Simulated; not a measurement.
**Ge_Si in SiC (P6_3mc), charge 0**

One charge state (0) of a substitutional impurity in SiC (P6_3mc), run in a cell of 108 host atoms with 1 Si taken out and 1 Ge put in.

Method: plane-wave PAW DFT, r2SCAN; relaxation and single points of a defect supercell.

### 1. The structure

The cell holds 108 atoms: 53 Si, 54 C and 1 Ge. Cell: a = 9.236 Å, b = 9.236 Å, c = 15.108 Å, α = 90.0°, β = 90.0°, γ = 120.0°. It derives from SiC (space group P6_3mc). Nearest the centre at fractional (0.667, 0.667, 0.500): Ge101 at 0.00 Å, C71 at 1.89 Å, C107 at 1.89 Å, C59 at 1.89 Å, C104 at 1.89 Å, Si77 at 3.08 Å, Si53 at 3.08 Å, Si5 at 3.08 Å.

The host's dielectric constants go in as inputs: (7.09, 7.09, 7.35) for the electrons alone, (10.43, 10.43, 10.95) with the ions, computed on the host (DFPT, PBEsol, on the r2SCAN cell), and a cell off the functional's own equilibrium shifts the ionic part.

The cell's shortest repeat is 9.2 Å.

### 2. Relaxation, r2SCAN

Each atom starts 0.05 Å or so off its site in a random direction: a symmetric start keeps its symmetry, and would miss off-centre moves and Jahn–Teller distortions. Forces are taken at one point at (¼, ¼, ¼).

Contents of q0.relax/input.yaml:

```yaml
crystal:
  lattice:
    - [9.23599493, 0.0, 0.0]
    - [-4.61799746, 7.99860624, 0.0]
    - [0.0, 0.0, 15.1078644]
  atoms:
    - { symbol: Si, position: [0.11111111, 0.22222222, 0.8329854] }
    - { symbol: Si, position: [0.22222222, 0.11111111, 0.3329854] }
[... 2 atom lines left out ...]
    - { symbol: Si, position: [0.0, 0.0, 0.49972248] }
[... 2 atom lines left out ...]
    - { symbol: C, position: [0.0, 0.0, 0.37436694] }
[... 2 atom lines left out ...]
    - { symbol: C, position: [0.22222222, 0.11111111, 0.54152848] }
[... 2 atom lines left out ...]
    - { symbol: Si, position: [0.22222222, 0.44444444, 0.3329854] }
    - { symbol: Si, position: [0.22222222, 0.44444444, 0.66650102] }
[... 7 atom lines left out ...]
    - { symbol: C, position: [0.22222222, 0.44444444, 0.54152848] }
[... 5 atom lines left out ...]
    - { symbol: Si, position: [0.0, 0.66666667, 0.49972248] }
[... 2 atom lines left out ...]
    - { symbol: C, position: [0.0, 0.66666667, 0.37436694] }
    - { symbol: C, position: [0.11111111, 0.88888889, 0.70799668] }
[... 1 atom line left out ...]
    - { symbol: C, position: [0.22222222, 0.77777778, 0.54152848] }
[... 5 atom lines left out ...]
    - { symbol: Si, position: [0.33333333, 0.0, 0.49972248] }
[... 3 atom lines left out ...]
    - { symbol: C, position: [0.44444444, 0.22222222, 0.70799668] }
[... 1 atom line left out ...]
    - { symbol: C, position: [0.55555556, 0.11111111, 0.54152848] }
[... 2 atom lines left out ...]
    - { symbol: Si, position: [0.55555556, 0.44444444, 0.3329854] }
    - { symbol: Si, position: [0.55555556, 0.44444444, 0.66650102] }
[... 1 atom line left out ...]
    - { symbol: Si, position: [0.33333333, 0.33333333, 0.49972248] }
[... 2 atom lines left out ...]
    - { symbol: C, position: [0.33333333, 0.33333333, 0.37436694] }
    - { symbol: C, position: [0.44444444, 0.55555556, 0.70799668] }
    - { symbol: C, position: [0.55555556, 0.44444444, 0.20799668] }
    - { symbol: C, position: [0.55555556, 0.44444444, 0.54152848] }
[... 2 atom lines left out ...]
    - { symbol: Si, position: [0.55555556, 0.77777778, 0.3329854] }
    - { symbol: Si, position: [0.55555556, 0.77777778, 0.66650102] }
[... 1 atom line left out ...]
    - { symbol: Si, position: [0.33333333, 0.66666667, 0.49972248] }
[... 2 atom lines left out ...]
    - { symbol: C, position: [0.33333333, 0.66666667, 0.37436694] }
    - { symbol: C, position: [0.44444444, 0.88888889, 0.70799668] }
    - { symbol: C, position: [0.55555556, 0.77777778, 0.20799668] }
    - { symbol: C, position: [0.55555556, 0.77777778, 0.54152848] }
[... 2 atom lines left out ...]
    - { symbol: Si, position: [0.88888889, 0.11111111, 0.3329854] }
    - { symbol: Si, position: [0.88888889, 0.11111111, 0.66650102] }
[... 1 atom line left out ...]
    - { symbol: Si, position: [0.66666667, 0.0, 0.49972248] }
[... 2 atom lines left out ...]
    - { symbol: C, position: [0.66666667, 0.0, 0.37436694] }
[... 2 atom lines left out ...]
    - { symbol: C, position: [0.88888889, 0.11111111, 0.54152848] }
[... 2 atom lines left out ...]
    - { symbol: Si, position: [0.88888889, 0.44444444, 0.3329854] }
    - { symbol: Si, position: [0.88888889, 0.44444444, 0.66650102] }
[... 1 atom line left out ...]
    - { symbol: Si, position: [0.66666667, 0.33333333, 0.49972248] }
[... 2 atom lines left out ...]
    - { symbol: C, position: [0.66666667, 0.33333333, 0.37436694] }
    - { symbol: C, position: [0.77777778, 0.55555556, 0.70799668] }
[... 1 atom line left out ...]
    - { symbol: C, position: [0.88888889, 0.44444444, 0.54152848] }
[... 2 atom lines left out ...]
    - { symbol: Si, position: [0.88888889, 0.77777778, 0.3329854] }
    - { symbol: Si, position: [0.88888889, 0.77777778, 0.66650102] }
[... 1 atom line left out ...]
    - { symbol: Ge, position: [0.66666667, 0.66666667, 0.49972248] }
[... 2 atom lines left out ...]
    - { symbol: C, position: [0.66666667, 0.66666667, 0.37436694] }
    - { symbol: C, position: [0.77777778, 0.88888889, 0.70799668] }
    - { symbol: C, position: [0.88888889, 0.77777778, 0.20799668] }
    - { symbol: C, position: [0.88888889, 0.77777778, 0.54152848] }
    - { symbol: C, position: [0.77777778, 0.88888889, 0.04152848] }
  host:
    repeats: [3, 3, 1]
    atoms:
      - { symbol: Si, position: [0.33333333, 0.66666667, 0.8329854] }
      - { symbol: Si, position: [0.66666667, 0.33333333, 0.3329854] }
      # ... 10 more atoms of the perfect host
basis:
  ecutwfc: 500
  xc_grid: 2
hamiltonian:
  xc: r2scan
  pseudopotentials: { kind: paw, paw: { folder: soft_1 } }
kpoints:
  mp_grid: { grid: [1, 1, 1], shift: [0.25, 0.25, 0.25] }
scf:
  occupations: { method: fixed }
  max_iter: 60
output:
  forces: true
  charged_corrections:
    epsilon: [7.09, 7.09, 7.35]
    static_epsilon: [10.43, 10.43, 10.95]
    defect_position: [0.666667, 0.666667, 0.499722]
relax:
  f_tol: 0.02
  max_steps: 80
  random_displacement: { amplitude: 0.05, seed: 9775 }
checkpoint:
  write: "../q0.relax.run"
  compress: false
  write_wavefunctions: true
  write_every: 100000
```

Launch:

```console
$ dft run input.yaml --threads 4 --pin off --max-ram 15073MiB --backend cpu --events-out ev --progress --plain --runs-dir out
```

Numbers of over 12 decimals in the logs are rounded to 6 here.

The log of the run:

```text
[... repeated set-up lines and file paths are left out, and long positions are rounded to six places ...]
Engine: dft, aarch64-unknown-linux-gnu
Pseudopotentials: kind: paw
Pseudopotential: Si, paw, valence charge 4, recommended cutoff 500 eV (meta_gga), soft_1/Si.paw
Pseudopotential: C, paw, valence charge 4, recommended cutoff 500 eV (meta_gga), soft_1/C.paw
Pseudopotential: Ge, paw, valence charge 14, recommended cutoff 500 eV (meta_gga), soft_1/Ge.paw
Functional definition: r2SCAN
  parameter k0 = 0.174
  parameter k1 = 0.065
  parameter a1 = 4.9479
  exchange = r2scan_x(k0 = k0, k1 = k1, a1 = a1)
  correlation = r2scan_c
Crystal: 108 atoms, lattice volume = 1116.095 Å³
Basis set: ecut = 500 eV, 28399 PW (Γ), exchange–correlation on 144×144×240 points (8 copies of the dense FFT grid, shifted against one another)
Bands: 329, of which v1, the nominal top of the filled ones, is band 221 counted from 1 (220 counted from 0)
Symmetry: 1 space group operations
k-points: 1
Non-local potential: Si, projectors of the file, l = 0: 2, l = 1: 2, l = 2: 1
Non-local potential: C, projectors of the file, l = 0: 2, l = 1: 2, l = 2: 1
Non-local potential: Ge, projectors of the file, l = 0: 2, l = 1: 2, l = 2: 3, l = 3: 1
PAW form: soft (Blöchl's): semilocal exchange-correlation on the pseudo side does not see the compensation charge
PAW frozen core: Si, regenerated for the run's functional (the file was generated under x = pbe(κ = 0.804, μ = 0.219515), c = pbe(β = 0.066725))
PAW frozen core: C, regenerated for the run's functional (the file was generated under x = pbe(κ = 0.804, μ = 0.219515), c = pbe(β = 0.066725))
PAW frozen core: Ge, regenerated for the run's functional (the file was generated under x = pbe(κ = 0.804, μ = 0.219515), c = pbe(β = 0.066725))
PAW one-centre angular grid: Si, 302 points (default); XC on 160 Gauss nodes
PAW one-centre angular grid: C, 302 points (default); XC on 219 of its mesh's 2255 points in the sphere
PAW one-centre angular grid: Ge, 590 points (default); XC on 160 Gauss nodes
Initial density: superposition of atomic densities (chi_scale 0.1, normalization cell, long waves kept (reshape's long-wave potential 0.04 eV rms))
Initial wavefunctions: pseudopotential atomic-orbital guess
Functional: x = r2scan, c = r2scan; τ floored in thin density (d = 2e-4 eV/Å³)
SCF iter   1: F=—  HF=-51853.404755 eV  |F-HF|=—  |Δ(HF+E_count)|=         —  Δρ=1.33e-1  dr2=2.41e2  dr2_τ=2.77e1  ethr=3.10e-3  ⟨swp⟩=5.0  Hψ=1124  notcnv=0  defer=104
preconditioner: auto → Resta (q_TF=auto, 2.338 Å⁻¹)  ε∞=3.8  [insulator: Δε(μ)=4.400 eV  Ē_g=14.075 eV  n_scr=244 (ndim 8)  ℏωp=23.4 eV  f_vac=0.000  ε∞_Penn≈3.8]
SCF iter   2: F=—  HF=-51792.961467 eV  |F-HF|=—  |Δ(HF+E_count)|=    6.04e1  Δρ=4.88e-2  dr2=2.48e1  dr2_τ=2.76e0  ethr=3.10e-3  ⟨swp⟩=3.0  Hψ=682  notcnv=0  defer=104
SCF iter   3: F=—  HF=-51794.593633 eV  |F-HF|=—  |Δ(HF+E_count)|=    1.63e0  Δρ=1.87e-2  dr2=2.57e0  dr2_τ=8.49e-2  ethr=3.10e-3  ⟨swp⟩=2.0  Hψ=430  notcnv=0  defer=104
SCF iter   4: F=—  HF=-51795.075722 eV  |F-HF|=—  |Δ(HF+E_count)|=   4.82e-1  Δρ=1.69e-3  dr2=2.16e-2  dr2_τ=2.48e-3  ethr=5.81e-4  ⟨swp⟩=3.0  Hψ=444  notcnv=0  defer=106
SCF iter   5: F=—  HF=-51795.079127 eV  |F-HF|=—  |Δ(HF+E_count)|=   3.41e-3  Δρ=4.58e-4  dr2=2.03e-3  dr2_τ=1.43e-4  ethr=4.88e-6  ⟨swp⟩=2.0  Hψ=449  notcnv=0  defer=106
SCF iter   6: F=—  HF=-51795.078363 eV  |F-HF|=—  |Δ(HF+E_count)|=   7.64e-4  Δρ=1.44e-4  dr2=2.27e-4  dr2_τ=9.35e-6  ethr=4.59e-7  ⟨swp⟩=2.0  Hψ=552  notcnv=0  defer=106
SCF iter   7: F=—  HF=-51795.078298 eV  |F-HF|=—  |Δ(HF+E_count)|=   6.47e-5  Δρ=4.47e-5  dr2=1.99e-5  dr2_τ=1.64e-6  ethr=5.13e-8  ⟨swp⟩=2.0  Hψ=446  notcnv=0  defer=106
SCF iter   8: F=-51795.078304 eV  HF=-51795.078303 eV  |F-HF|=3.67e-7  |Δ(HF+E_count)|=   4.94e-6  Δρ=1.28e-5  dr2=1.58e-6  dr2_τ=1.98e-7  ethr=2.26e-9  ⟨swp⟩=4.0  Hψ=937  notcnv=0
SCF 1 converged in 8 iterations: F = -51795.078304 eV  dr2 = 1.58e-6
  greatest PAW one-centre occupation: 0.998 electrons in one spin orbital (limit 2), on the Ge atom at site 100 (counted from 0), in its partial waves of l = 2
relax step   1: F+E_penalty+E_count = -51795.07830378 eV  Δ(F+E_penalty+E_count) = +0.000e0 eV  max|allowed force component| = 3.209e0 eV/Å  Δτ_max = 0.0000 Å  (8 SCF iters, dr2 threshold 1.00e-5 eV, accepted)
[... the SCF cycles and remarks between the steps are left out from here to the last step ...]
relax step   2: F+E_penalty+E_count = -51797.82812310 eV  Δ(F+E_penalty+E_count) = -2.750e0 eV  max|allowed force component| = 1.394e0 eV/Å  Δτ_max = 0.0838 Å  (6 SCF iters, dr2 threshold 1.00e-4 eV, accepted)
relax step   3: F+E_penalty+E_count = -51798.73852324 eV  Δ(F+E_penalty+E_count) = -9.104e-1 eV  max|allowed force component| = 6.774e-2 eV/Å  Δτ_max = 0.0451 Å  (5 SCF iters, dr2 threshold 1.00e-4 eV, accepted)
relax step   4: F+E_penalty+E_count = -51798.73619115 eV  Δ(F+E_penalty+E_count) = +2.332e-3 eV  max|allowed force component| = 1.846e-1 eV/Å  Δτ_max = 0.0198 Å  (6 SCF iters, rejected (line search))
relax step   5: F+E_penalty+E_count = -51798.74125557 eV  Δ(F+E_penalty+E_count) = -2.732e-3 eV  max|allowed force component| = 2.020e-2 eV/Å  Δτ_max = 0.0040 Å  (6 SCF iters, accepted)
SCF iter   1: F=—  HF=-51798.741758 eV  |F-HF|=—  |Δ(HF+E_count)|=         —  Δρ=5.48e-5  dr2=3.03e-5  dr2_τ=2.47e-5  ethr=8.43e-8  ⟨swp⟩=4.0  Hψ=620  notcnv=0  defer=106
SCF iter   2: F=—  HF=-51798.741307 eV  |F-HF|=—  |Δ(HF+E_count)|=   4.50e-4  Δρ=2.93e-5  dr2=8.10e-6  dr2_τ=6.73e-8  ethr=6.84e-9  ⟨swp⟩=2.0  Hψ=447  notcnv=0  defer=105
SCF iter   3: F=—  HF=-51798.741306 eV  |F-HF|=—  |Δ(HF+E_count)|=   1.29e-6  Δρ=4.66e-6  dr2=2.01e-7  dr2_τ=1.76e-8  ethr=1.83e-9  ⟨swp⟩=2.0  Hψ=446  notcnv=0  defer=105
SCF iter   4: F=-51798.741306 eV  HF=-51798.741306 eV  |F-HF|=1.27e-9  |Δ(HF+E_count)|=   4.79e-8  Δρ=1.34e-6  dr2=1.60e-8  dr2_τ=1.12e-9  ethr=2.26e-11  ⟨swp⟩=4.0  Hψ=937  notcnv=0
SCF 6 converged in 4 iterations: F = -51798.741306 eV  dr2 = 1.60e-8
relax step   6: F+E_penalty+E_count = -51798.74130593 eV  Δ(F+E_penalty+E_count) = -5.037e-5 eV  max|allowed force component| = 3.986e-3 eV/Å  Δτ_max = 0.0008 Å  (4 SCF iters, accepted)
NSCF: frozen V_eff on 1 k-points
the band table was solved once a step of the walk had ended and its energy, with any forces and stress, was formed, with the checks that follow a solve (1780 applications of the Hamiltonian). They found nothing against the state; [...]
iter 1 solved again at ethr=3.63e-12 eV; its pass at ethr=3.10e-3 eV (dr2=1.61e-8 eV) is discarded
SCF iter   1: F=—  HF=-51798.741306 eV  |F-HF|=—  |Δ(HF+E_count)|=         —  Δρ=1.34e-6  dr2=1.60e-8  dr2_τ=1.11e-9  ethr=3.63e-12  ⟨swp⟩=1.0  Hψ=915  notcnv=0
SCF iter   2: F=-51798.741306 eV  HF=-51798.741306 eV  |F-HF|=2.20e-9  |Δ(HF+E_count)|=   2.40e-9  Δρ=7.83e-7  dr2=5.41e-9  dr2_τ=1.29e-10  ethr=3.63e-12  ⟨swp⟩=3.0  Hψ=775  notcnv=0
SCF 7 converged in 2 iterations: F = -51798.741306 eV  dr2 = 5.41e-9
NSCF: frozen V_eff on 1 k-points
the band table was solved once a step of the walk had ended and its energy, with any forces and stress, was formed, with the checks that follow a solve (1056 applications of the Hamiltonian). They found nothing against the state; [...]
SCF converged after 2 iterations
Free energy (F): -51798.741306 eV
Harris-Foulkes:  -51798.741306 eV  (|F-HF|=2.20e-9)
Internal energy: -51798.741306 eV  (E = F + TS)
E sigma→0 (E₀):  -51798.741306 eV
Fermi energy:    9.186166 eV
--- Per-component energies (eV) ---
  E_band       = 1242.534313
  E_kinetic    = 7263.375919
  E_local      = -7980.496078  (includes V_loc(G=0)·N_el)
  E_nonlocal   = 2580.770152
  E_hartree    = 3137.406903
  E_xc         = -5492.221319
  E_vxc        = -6380.843327  (∫ρ·V_xc dr)
  E_paw        = -34986.159655  (= ΣΔE_a)
  E_vpaw       = -812.392686  (= ΣTr[D̂ρ^β])
  E_aug_tail   = 0.000777  (compensation charges beyond the density's cutoff)
  E_vtau       = 297.305664  (kinetic-family band-sum trace: ∫τ·v_τ [+ j·A + Jᵃ·Aᵃ] dr)
  E_ewald      = -16314.943500
  E_core_change = -6.474505  (= ΣΔE_core)
  E_smearing   = -0.000000  (= −TS)
  E_closure    = 0.000000  (closes the sum)
  Σ components = -51798.741306   (vs F -51798.741306, Δ=0.00e0)
--- Forces (eV/Å), atoms counted from 1 ---
  atom   1  Si     0.00064633    -0.00041639    -0.00014784
  atom   2  Si     0.00003050    -0.00092041    -0.00037587
  [... 2 atoms left out ...]
  atom   5  Si    -0.00007299     0.00248442    -0.00109774
  [... 23 atoms left out ...]
  atom  29  Si     0.00271748    -0.00018440    -0.00149358
  [... 23 atoms left out ...]
  atom  53  Si    -0.00109365     0.00107001    -0.00112041
  [... 5 atoms left out ...]
  atom  59  C      0.00114126     0.00024651    -0.00068443
  [... 5 atoms left out ...]
  atom  65  Si     0.00143034    -0.00001747    -0.00087627
  [... 5 atoms left out ...]
  atom  71  C     -0.00222537     0.00147009     0.00132981
  [... 5 atoms left out ...]
  atom  77  Si    -0.00035577    -0.00136143    -0.00139465
  [... 23 atoms left out ...]
  atom 101  Ge     0.00062922     0.00047409     0.00064210
  [... 2 atoms left out ...]
  atom 104  C      0.00216263    -0.00012522    -0.00262042
  [... 2 atoms left out ...]
  atom 107  C     -0.00394886    -0.00346251    -0.00310324
  [... 1 atom left out ...]
  max |Σ_I F_I| component: 7.42e-2 eV/Å
--- Band table (eV) ---
  k-point 0: bands = ["-14.9359", "-14.9326", "-14.9265", "-14.8583", [... 321 left out ...] "18.1412", "18.1735", "18.2007", "18.2217"]
--- Relaxed structure (6 steps of the walk, 5 accepted, 0 SCFs on fresh bases) ---
  F+E_penalty+E_count = -51798.74130593 eV   max|allowed force component| = 3.986e-3 eV/Å
  atoms:
    - { symbol: Si, position: [0.111620, 0.221404, 0.832790] }
    - { symbol: Si, position: [0.221886, 0.111127, 0.332702] }
    [... 2 atoms left out ...]
    - { symbol: Si, position: [0.000979, 0.001030, 0.499596] }
    [... 23 atoms left out ...]
    - { symbol: Si, position: [0.001151, 0.667240, 0.499624] }
    [... 23 atoms left out ...]
    - { symbol: Si, position: [0.332068, 0.332113, 0.499592] }
    [... 5 atoms left out ...]
    - { symbol: C, position: [0.551200, 0.436457, 0.542906] }
    [... 5 atoms left out ...]
    - { symbol: Si, position: [0.332220, 0.667060, 0.499654] }
    [... 5 atoms left out ...]
    - { symbol: C, position: [0.551861, 0.781257, 0.542956] }
    [... 5 atoms left out ...]
    - { symbol: Si, position: [0.666038, 0.000875, 0.499656] }
    [... 23 atoms left out ...]
    - { symbol: Ge, position: [0.666605, 0.666533, 0.499572] }
    [... 2 atoms left out ...]
    - { symbol: C, position: [0.666101, 0.666885, 0.369882] }
    [... 2 atoms left out ...]
    - { symbol: C, position: [0.896706, 0.781951, 0.542930] }
    [... 1 atom left out ...]
```

The job ended after 3.2 min (4 threads of Arm Neoverse V1, shared host; peak memory 3.1 GiB; 12 min of CPU time).

Step by step:

```csv
step,energy less that of the first step (eV),largest force component (eV/Å)
1,0.0000,3.2088
2,-2.7498,1.3940
3,-3.6602,0.0677
4,-3.6579,0.1846
5,-3.6630,0.0202
6,-3.6630,0.0040
```

Relaxation step 4 was tried and not accepted.

The atoms that moved most (Å, from the sites as typed, ahead of the random displacement, the mean shift of all atoms taken out):

```csv
atom,dx,dy,dz,length
C107,0.050,0.036,0.023,0.066
C104,-0.009,0.005,-0.066,0.066
C71,-0.053,0.031,0.024,0.066
C59,-0.006,-0.061,0.023,0.065
Si62,-0.012,0.007,-0.016,0.021
Si50,-0.006,-0.003,-0.016,0.018
Si98,0.000,0.007,-0.016,0.017
Si77,-0.012,0.010,0.001,0.016
```

The largest force component ends at 0.0040 eV/Å, within the tolerance of 0.02 eV/Å. The energy fell by 3.66 eV, counted from the randomly displaced start.

Neighbours of Ge101 at the end:

```csv
atom,distance (Å)
C71,1.949
C59,1.953
C107,1.954
C104,1.959
Si29,3.087
Si89,3.087
Si5,3.089
Si53,3.089
Si77,3.091
Si65,3.091
Si63,3.095
Si98,3.099
Si99,3.099
Si50,3.099
Si51,3.100
Si62,3.102
```

[end of part 1 of 2]

[Logs are printed without paths, hosts, clocks, repeated set-up lines and the standing remarks that a program may print on its own settings, such as how far it seeks lower states.]

[Hosts, paths, dates, database ids (printed as entryN), source tags and the programs' standing remarks are cut or masked in the printed files.]

[A defect's name tells the site on which it was built; relaxed atoms can leave that site.]

[For some hosts the program warned that the k-mesh of the response run may be too coarse for force constants and the static dielectric constant; such warnings are not shown here.]
